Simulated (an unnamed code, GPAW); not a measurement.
**Optical response of a layer of ZnBr2 (model structure)**

A sheet has no bulk dielectric constant, so the results for ZnBr2 (model structure) are given per area. The structure is a model built here, which may or may not match a known phase. The cell is first relaxed with the unnamed code.

Main program and level: GPAW 26.7.0; DFT, PBE, plane-wave PAW (GPAW data sets), scalar-relativistic, RPA, optical limit.

## 1. Starting point

The cell holds 3 atoms: 2 Br and 1 Zn. Its edges and angles: a = 4.068 Å, b = 4.068 Å, c = 29.665 Å, α = 90.0°, β = 90.0°, γ = 90.0°. All Cl replaced by Br in a single layer of ZnCl2. Vacuum lies along c. The height across the vacuum is the one that the program set for its solve, not the one typed.

## 2. Relaxation

The structure was built or cut out here, so it is relaxed before any spectrum is computed.

This step: DFT, PBE, plane-wave PAW, default files, scalar-relativistic, relaxation (unnamed code).

Input file input.yaml:

```yaml
crystal:
  lattice:
    - [4.06773006, 0.0, 0.0]
    - [0.0, 4.06773006, 0.0]
    - [0.0, 0.0, 18.6675]
  atoms:
    - { symbol: Br, position: [0.5, 0.0, 0.57854864] }
    - { symbol: Br, position: [0.0, 0.5, 0.42145136] }
    - { symbol: Zn, position: [0.0, 0.0, 0.5] }
  periodic: [true, true, false]
kpoints:
  mp_grid: { grid: [6, 6, 1] }
scf:
  occupations: { method: fermi_dirac, width: 0.05 }
hamiltonian:
  xc: pbe
output:
  forces: true
  stress: true
relax:
  f_tol: 0.02
  max_steps: 50
  cell: {}
```

Command:

```sh
$ dft run input.yaml --threads 1 --pin off --max-ram 4096MiB --backend cpu --events-out ev --progress --plain --runs-dir out
```

Numbers of over 12 decimals in the logs are rounded to 6 here.

The log of the run:

```text
Warning: crystal.periodic: the lattice vector that does not repeat stood 0.000° off the slab's normal, 18.668 Å along it as the deck builds it. The run solves the slab on a vector along the normal, 29.665 Å long, with every atom where it was (on the deck's vector they left 15.73 Å outside them, and the widest stretch free of ions among them is 1.47 Å). A fractional position that the run reports is one of the run's ce [...]
crystal.periodic: the lattice vector that does not repeat stood 0.000° off the slab's normal, 18.668 Å along it as the deck builds it. The run solves the slab on a vector along the normal, 29.665 Å long, with every atom where it was (on the deck's vector they left 15.73 Å outside them, and the widest stretch free of ions among them is 1.47 Å). A fractional position that the run reports is one of the run's cell, which [...]
Engine: dft, aarch64-unknown-linux-gnu
Pseudopotentials: kind: paw
Pseudopotential: Br, paw, valence charge 7, recommended cutoff 420 eV (normal), Br.paw
Pseudopotential: Zn, paw, valence charge 12, recommended cutoff 420 eV (normal), Zn.paw
Functional definition: PBE
  parameter kappa = 0.804
  parameter beta = 0.066725
  exchange = pbe_x(kappa = kappa, mu = beta*pi^2/3)
  correlation = pbe_c(beta = beta)
Crystal: 3 atoms, lattice volume = 490.854 Å³
Basis set: ecut = 420 eV, 9635 PW (Γ), exchange–correlation on 60×60×400 points (8 copies of the dense FFT grid, shifted against one another)
Bands: 17, of which v1, the nominal top of the filled ones, is band 13 counted from 1 (12 counted from 0)
Symmetry: 8 space group operations
Space group: P-4m2 (ITA 115), of the structure as read, at distance tolerance 7.9e-5 Å
k-points: 10 of 36
Non-local potential: Br, projectors of the file, l = 0: 2, l = 1: 2, l = 2: 2
Non-local potential: Zn, projectors of the file, l = 0: 2, l = 1: 2, l = 2: 3, l = 3: 1
PAW form: soft (Blöchl's): semilocal exchange-correlation on the pseudo side does not see the compensation charge
PAW one-centre angular grid: Br, 110 points (default); XC on 64 Gauss nodes
PAW one-centre angular grid: Zn, 590 points (default); XC on 64 Gauss nodes
Initial density: superposition of atomic densities (neutral atoms: chi_scale 0, normalization atom), corrected by the library's trained network
Initial wavefunctions: pseudopotential atomic-orbital guess
Functional: x = pbe(κ = 0.804, μ = 0.219515), c = pbe(β = 0.066725)
SCF iter   1: F=—  HF=-8888.042886 eV  |F-HF|=—  |Δ(HF+E_count)|=         —  Δρ=2.59e-4  dr2=6.29e-4  ethr=1.77e-3  ⟨swp⟩=12.5  Hψ=1448  notcnv=0
preconditioner: auto → Resta (q_TF=auto, 1.672 Å⁻¹)  ε∞=1.6  [insulator: Δε(μ)=3.140 eV  Ē_g=11.111 eV  σ=0.050 eV  W_gap=1.00  n_scr=42 (ndim 8)  ℏωp=8.5 eV  f_vac=0.779  D(μ)=0.00/eV (n_scr^D=0)  ε∞_Penn≈1.6  vacuum switching on, ρ_ref=9.0e-3 e/Å³]
SCF iter   2: F=—  HF=-8888.044486 eV  |F-HF|=—  |Δ(HF+E_count)|=   1.60e-3  Δρ=1.93e-4  dr2=4.68e-4  ethr=2.42e-6  ⟨swp⟩=4.2  Hψ=590  notcnv=0
SCF iter   3: F=—  HF=-8888.044512 eV  |F-HF|=—  |Δ(HF+E_count)|=   2.56e-5  Δρ=1.04e-4  dr2=6.53e-5  ethr=1.80e-6  ⟨swp⟩=2.0  Hψ=234  notcnv=0
SCF iter   4: F=—  HF=-8888.044712 eV  |F-HF|=—  |Δ(HF+E_count)|=   2.00e-4  Δρ=4.38e-5  dr2=1.34e-5  ethr=2.51e-7  ⟨swp⟩=2.2  Hψ=336  notcnv=0
SCF iter   5: F=—  HF=-8888.044711 eV  |F-HF|=—  |Δ(HF+E_count)|=   1.37e-6  Δρ=2.47e-5  dr2=5.44e-6  ethr=5.17e-8  ⟨swp⟩=2.9  Hψ=304  notcnv=0
SCF iter   6: F=—  HF=-8888.044710 eV  |F-HF|=—  |Δ(HF+E_count)|=   8.68e-7  Δρ=6.18e-6  dr2=3.30e-7  ethr=2.09e-8  ⟨swp⟩=2.2  Hψ=286  notcnv=0
SCF iter   7: F=-8888.044710 eV  HF=-8888.044710 eV  |F-HF|=6.06e-8  |Δ(HF+E_count)|=   6.59e-8  Δρ=2.34e-6  dr2=7.77e-8  ethr=3.85e-10  ⟨swp⟩=6.0  Hψ=825  notcnv=0
SCF 1 converged in 7 iterations: F = -8888.044710 eV  dr2 = 7.77e-8
  greatest PAW one-centre occupation: 0.986 electrons in one spin orbital (limit 2), on the Zn atom at site 2 (counted from 0), in its partial waves of l = 2
relax step   1: F+E_penalty+E_count = -8888.04470956 eV  Δ(F+E_penalty+E_count) = +0.000e0 eV  max|allowed force component| = 2.797e-1 eV/Å  Δτ_max = 0.0000 Å  P = -1.305 N/m  Ω = 490.854 Å³  fix = [c, alpha, beta]  reactions: c +0.000 N/m  (7 SCF iters, dr2 threshold 1.00e-7 eV, accepted)
Crystal: 3 atoms, lattice volume = 480.826 Å³
Basis set: ecut = 420 eV, 9427 PW (Γ), exchange–correlation on 60×60×400 points (8 copies of the dense FFT grid, shifted against one another)
Initial density: handed on by an earlier stage of this run
Initial wavefunctions: those handed on with the density
iter 1 solved again at ethr=7.69e-6 eV; its pass at ethr=3.10e-3 eV (dr2=2.00e-3 eV) is discarded
SCF iter   1: F=—  HF=-8888.076305 eV  |F-HF|=—  |Δ(HF+E_count)|=         —  Δρ=5.80e-4  dr2=1.94e-3  ethr=7.69e-6  ⟨swp⟩=3.2  Hψ=1441  notcnv=0
preconditioner: auto → Resta (q_TF=auto, 1.678 Å⁻¹)  ε∞=1.6  [insulator: Δε(μ)=3.292 eV  Ē_g=11.247 eV  σ=0.050 eV  W_gap=1.00  n_scr=34 (ndim 8)  ℏωp=8.6 eV  f_vac=0.780  D(μ)=0.00/eV (n_scr^D=0)  ε∞_Penn≈1.6  vacuum switching on, ρ_ref=9.2e-3 e/Å³]
SCF iter   2: F=—  HF=-8888.075866 eV  |F-HF|=—  |Δ(HF+E_count)|=   4.39e-4  Δρ=2.70e-4  dr2=1.93e-4  ethr=7.46e-6  ⟨swp⟩=2.0  Hψ=223  notcnv=0
SCF iter   3: F=—  HF=-8888.075882 eV  |F-HF|=—  |Δ(HF+E_count)|=   1.64e-5  Δρ=8.47e-5  dr2=2.55e-5  ethr=7.41e-7  ⟨swp⟩=2.7  Hψ=318  notcnv=0
SCF iter   4: F=—  HF=-8888.075889 eV  |F-HF|=—  |Δ(HF+E_count)|=   6.45e-6  Δρ=5.21e-5  dr2=8.18e-6  ethr=9.82e-8  ⟨swp⟩=2.0  Hψ=282  notcnv=0
SCF iter   5: F=-8888.075886 eV  HF=-8888.075886 eV  |F-HF|=1.30e-7  |Δ(HF+E_count)|=   2.84e-6  Δρ=9.09e-6  dr2=2.95e-7  ethr=1.15e-9  ⟨swp⟩=5.3  Hψ=1032  notcnv=0
SCF 2 converged in 5 iterations: F = -8888.075886 eV  dr2 = 2.95e-7
relax step   2: F+E_penalty+E_count = -8888.07588590 eV  Δ(F+E_penalty+E_count) = -3.118e-2 eV  max|allowed force component| = 1.258e-2 eV/Å  Δτ_max = 0.0376 Å  P = -0.611 N/m  Ω = 480.826 Å³  energy of the carried Pulay correction = +3.989e-4 eV  fix = [c, alpha, beta]  reactions: c -0.000 N/m  (5 SCF iters, dr2 threshold 3.00e-7 eV, accepted)
Crystal: 3 atoms, lattice volume = 468.063 Å³
Basis set: ecut = 420 eV, 9171 PW (Γ), exchange–correlation on 60×60×400 points (8 copies of the dense FFT grid, shifted against one another)
iter 1 solved again at ethr=1.74e-6 eV; its pass at ethr=3.10e-3 eV (dr2=4.54e-4 eV) is discarded
SCF iter   1: F=—  HF=-8888.088700 eV  |F-HF|=—  |Δ(HF+E_count)|=         —  Δρ=3.32e-4  dr2=5.31e-4  ethr=1.74e-6  ⟨swp⟩=4.3  Hψ=1565  notcnv=0
preconditioner: auto → Resta (q_TF=auto, 1.685 Å⁻¹)  ε∞=1.6  [insulator: Δε(μ)=3.377 eV  Ē_g=11.298 eV  σ=0.050 eV  W_gap=1.00  n_scr=34 (ndim 8)  ℏωp=8.8 eV  f_vac=0.778  D(μ)=0.00/eV (n_scr^D=0)  ε∞_Penn≈1.6  vacuum switching on, ρ_ref=9.3e-3 e/Å³]
SCF iter   2: F=—  HF=-8888.088636 eV  |F-HF|=—  |Δ(HF+E_count)|=   6.32e-5  Δρ=1.67e-4  dr2=1.23e-4  ethr=1.74e-6  ⟨swp⟩=1.6  Hψ=248  notcnv=0
SCF iter   3: F=—  HF=-8888.088669 eV  |F-HF|=—  |Δ(HF+E_count)|=   3.23e-5  Δρ=3.60e-5  dr2=1.01e-5  ethr=4.71e-7  ⟨swp⟩=2.5  Hψ=312  notcnv=0
SCF iter   4: F=—  HF=-8888.088668 eV  |F-HF|=—  |Δ(HF+E_count)|=   1.00e-6  Δρ=1.67e-5  dr2=9.89e-7  ethr=3.90e-8  ⟨swp⟩=2.7  Hψ=353  notcnv=0
SCF iter   5: F=-8888.088667 eV  HF=-8888.088668 eV  |F-HF|=1.56e-7  |Δ(HF+E_count)|=   6.71e-8  Δρ=8.07e-6  dr2=1.73e-7  ethr=1.15e-9  ⟨swp⟩=6.5  Hψ=833  notcnv=0
SCF 3 converged in 5 iterations: F = -8888.088667 eV  dr2 = 1.73e-7
relax step   3: F+E_penalty+E_count = -8888.08866749 eV  Δ(F+E_penalty+E_count) = -1.278e-2 eV  max|allowed force component| = 8.098e-2 eV/Å  Δτ_max = 0.0124 Å  P = -0.208 N/m  Ω = 468.063 Å³  energy of the carried Pulay correction = +9.188e-4 eV  fix = [c, alpha, beta]  reactions: c -0.000 N/m  (5 SCF iters, dr2 threshold 3.00e-7 eV, accepted)
[...]
relax step   4: F+E_penalty+E_count = -8888.09565294 eV  Δ(F+E_penalty+E_count) = -6.985e-3 eV  max|allowed force component| = 2.743e-2 eV/Å  Δτ_max = 0.0364 Å  P = +0.059 N/m  Ω = 453.655 Å³  energy of the carried Pulay correction = +1.523e-3 eV  fix = [c, alpha, beta]  reactions: c +0.000 N/m  (6 SCF iters, dr2 threshold 3.00e-7 eV, accepted)
[...]
relax step   5: F+E_penalty+E_count = -8888.09576475 eV  Δ(F+E_penalty+E_count) = -1.118e-4 eV  max|allowed force component| = 2.877e-4 eV/Å  Δτ_max = 0.0039 Å  P = -0.001 N/m  Ω = 454.004 Å³  energy of the carried Pulay correction = +1.508e-3 eV  fix = [c, alpha, beta]  reactions: c -0.000 N/m  (5 SCF iters, dr2 threshold 4.70e-8 eV, accepted)
Basis set: ecut = 420 eV, 8963 PW (Γ), exchange–correlation on 54×54×400 points (8 copies of the dense FFT grid, shifted against one another)
Initial wavefunctions: pseudopotential atomic-orbital guess (no wavefunctions were taken with the density)
iter 1 solved again at ethr=1.55e-6 eV; its pass at ethr=3.10e-3 eV (dr2=4.04e-4 eV) is discarded
SCF iter   1: F=—  HF=-8888.094164 eV  |F-HF|=—  |Δ(HF+E_count)|=         —  Δρ=4.02e-5  dr2=2.02e-6  ethr=1.55e-6  ⟨swp⟩=4.3  Hψ=2083  notcnv=0
eigensolver tolerance schedule: the retry pair's looser diagonalisation over-reported the residual by 198.54 of it (diagonalisation noise at 0.11 of the residual, at the tolerance the schedule requests for it); recorded, not acted on — ethr = c·dr2/N_el stays at c = 1.0e-1
preconditioner: auto → Resta (q_TF=auto, 1.694 Å⁻¹)  ε∞=1.6  [insulator: Δε(μ)=3.386 eV  Ē_g=11.299 eV  σ=0.050 eV  W_gap=1.00  n_scr=34 (ndim 8)  ℏωp=8.9 eV  f_vac=0.775  D(μ)=0.00/eV (n_scr^D=0)  ε∞_Penn≈1.6  vacuum switching on, ρ_ref=9.3e-3 e/Å³]
SCF iter   2: F=—  HF=-8888.094220 eV  |F-HF|=—  |Δ(HF+E_count)|=   5.65e-5  Δρ=5.06e-5  dr2=5.46e-6  ethr=7.78e-9  ⟨swp⟩=3.5  Hψ=418  notcnv=0
SCF iter   3: F=—  HF=-8888.094221 eV  |F-HF|=—  |Δ(HF+E_count)|=   3.84e-7  Δρ=8.22e-6  dr2=2.37e-7  ethr=7.78e-9  ⟨swp⟩=2.1  Hψ=274  notcnv=0
SCF iter   4: F=—  HF=-8888.094220 eV  |F-HF|=—  |Δ(HF+E_count)|=   2.78e-7  Δρ=1.57e-6  dr2=1.81e-8  ethr=9.10e-10  ⟨swp⟩=2.4  Hψ=292  notcnv=0
SCF iter   5: F=—  HF=-8888.094220 eV  |F-HF|=—  |Δ(HF+E_count)|=   1.67e-9  Δρ=6.43e-7  dr2=6.20e-10  ethr=6.97e-11  ⟨swp⟩=3.4  Hψ=364  notcnv=0
SCF iter   6: F=—  HF=-8888.094220 eV  |F-HF|=—  |Δ(HF+E_count)|=   1.63e-9  Δρ=1.61e-7  dr2=4.34e-11  ethr=2.39e-12  ⟨swp⟩=2.2  Hψ=295  notcnv=0
SCF iter   7: F=-8888.094220 eV  HF=-8888.094220 eV  |F-HF|=9.09e-12  |Δ(HF+E_count)|=  1.38e-10  Δρ=2.84e-8  dr2=1.25e-12  ethr=1.00e-12  ⟨swp⟩=8.0  Hψ=1079  notcnv=0
SCF 6 converged in 7 iterations: F = -8888.094220 eV  dr2 = 1.25e-12
relax step   6: F+E_penalty+E_count = -8888.09422023 eV  Δ(F+E_penalty+E_count) = +1.545e-3 eV  max|allowed force component| = 2.937e-4 eV/Å  Δτ_max = 0.0000 Å  P = -0.001 N/m  Ω = 454.004 Å³  fix = [c, alpha, beta]  reactions: c -0.000 N/m  stress off target by 5.18e-4 N/m on what of the cell is left free  SCF on the basis re-selected at this cell (its energy is not comparable with the rows above)  (7 SCF iters)
basis re-selected at this cell: Δ(F+E_penalty+E_count) = +1.545e-3 eV, ΔP = +0.000 N/m vs the last step (what re-selecting the basis moved, of the pressure what is left beyond the Pulay correction that the steps carried, after the strain that the cell walked since its last selection, with what the two solves' SCF thresholds leave and, on support functions, any second-order correction that the steps lacked; it is no measure of the basis error at this ecutwfc). The dense FFT grid was sized anew with the basis: this SCF ran on 27×27×200 points, the steps before it on 30×30×200, so part of this shift can come from that change (see relax.cell in the input reference). [rest of the remark cut]
SCF converged after 7 iterations
Free energy (F): -8888.094220 eV
Harris-Foulkes:  -8888.094220 eV  (|F-HF|=9.09e-12)
Internal energy: -8888.094220 eV  (E = F + TS)
E sigma→0 (E₀):  -8888.094220 eV
Fermi energy:    -5.236292 eV
--- Per-component energies (eV) ---
  E_band       = -307.994182
  E_kinetic    = 395.711428
  E_local      = -26720.919072  (includes V_loc(G=0)·N_el)
  E_nonlocal   = 757.415480
  E_hartree    = 12970.524682
  E_xc         = -664.008794
  E_vxc        = -256.235254  (∫ρ·V_xc dr)
  E_paw        = -6324.097678  (= ΣΔE_a)
  E_vpaw       = -425.015824  (= ΣTr[D̂ρ^β])
  E_aug_tail   = -0.000347  (compensation charges beyond the density's cutoff)
  E_ewald      = 10697.280080
  E_smearing   = -0.000000  (= −TS)
  E_closure    = -0.000000  (closes the sum)
  Σ components = -8888.094220   (vs F -8888.094220, Δ=0.00e0)
--- Forces (eV/Å), atoms counted from 1 ---
  atom   1  Br    -0.00000000     0.00000000     0.00029365
  atom   2  Br    -0.00000000     0.00000000    -0.00029365
  atom   3  Zn     0.00000000    -0.00000000     0.00000000
  max |Σ_I F_I| component: 1.31e-16 eV/Å
--- 2D stress c σ (N/m, compression-positive) ---
       -0.000518      -0.000000      -0.000000
       -0.000000      -0.000518      -0.000000
       -0.000000      -0.000000      -0.000000
  P = ½ c Tr σ = -0.0005 N/m
--- Relaxed structure (5 steps of the walk, 5 accepted, 1 SCFs on fresh bases) ---
  F+E_penalty+E_count = -8888.09422023 eV   max|allowed force component| = 2.937e-4 eV/Å   (the final SCF, on the basis selected at the relaxed cell)
  cell:  # Å, volume = 454.0044 Å³
    - [3.912066, 0, 0]
    - [0, 3.912066, 0.0]
    - [0, 0.0, 29.665227]
  atoms:
    - { symbol: Br, position: [0.5, 0, 0.364574] }
    - { symbol: Br, position: [0, 0.5, 0.264698] }
    - { symbol: Zn, position: [0, 0, 0.314636] }
```

The job ended after 42 s (1 thread of Arm Neoverse V1, shared host; peak memory 0.5 GiB).

With the open boundary the program solves in a cell lengthened to 29.7 Å along the normal; volumes below are of that cell.

Relaxation path:

| step | energy less that of the first step (eV) | largest force component (eV/Å) | volume (Å³) |
| --- | --- | --- | --- |
| 1 | 0.0000 | 0.2797 | 490.85 |
| 2 | -0.0312 | 0.0126 | 480.83 |
| 3 | -0.0440 | 0.0810 | 468.06 |
| 4 | -0.0509 | 0.0274 | 453.66 |
| 5 | -0.0511 | 0.0003 | 454.00 |
| 6* | -0.0495 | 0.0003 | 454.00 |

Relaxation steps marked * repeat the geometry before them on a plane-wave basis chosen anew for their cell, so energy and pressure can jump there.

The run keeps the 8 symmetry operations that it works with, so distortions that break them were not tested.

| cell as run | before | after | change |
| --- | --- | --- | --- |
| a (Å) | 4.068 | 3.912 | -3.8 % |
| b (Å) | 4.068 | 3.912 | -3.8 % |

The atoms that moved most (Å, along periodic axes as changes of fractional coordinates times the final cell, across vacuum about the mean position):

| atom | dx | dy | dz | length |
| --- | --- | --- | --- | --- |
| Br1 | 0.000 | 0.000 | 0.015 | 0.015 |
| Br2 | 0.000 | 0.000 | -0.015 | 0.015 |

The relaxed structure:

```xyz
3
Lattice="3.9121 0.0000 0.0000 0.0000 3.9121 0.0000 0.0000 0.0000 29.6652" Properties=species:S:1:pos:R:3
Br    1.9560    0.0000   10.8152
Br    0.0000    1.9560    7.8523
Zn    0.0000    0.0000    9.3338
```

The relaxation ends with a largest force component of 2.9e-4 eV/Å.

(Part 1 of 2 ends here.)

[Machine, clock and banner lines and Python warnings are left out of the logs.]

[Logs are printed without paths, hosts, clocks, repeated set-up lines and the standing remarks that a program may print on its own settings, such as how far it seeks lower states.]

[Hosts, paths, dates, database ids (printed as entryN), source tags and the programs' standing remarks are cut or masked in the printed files.]
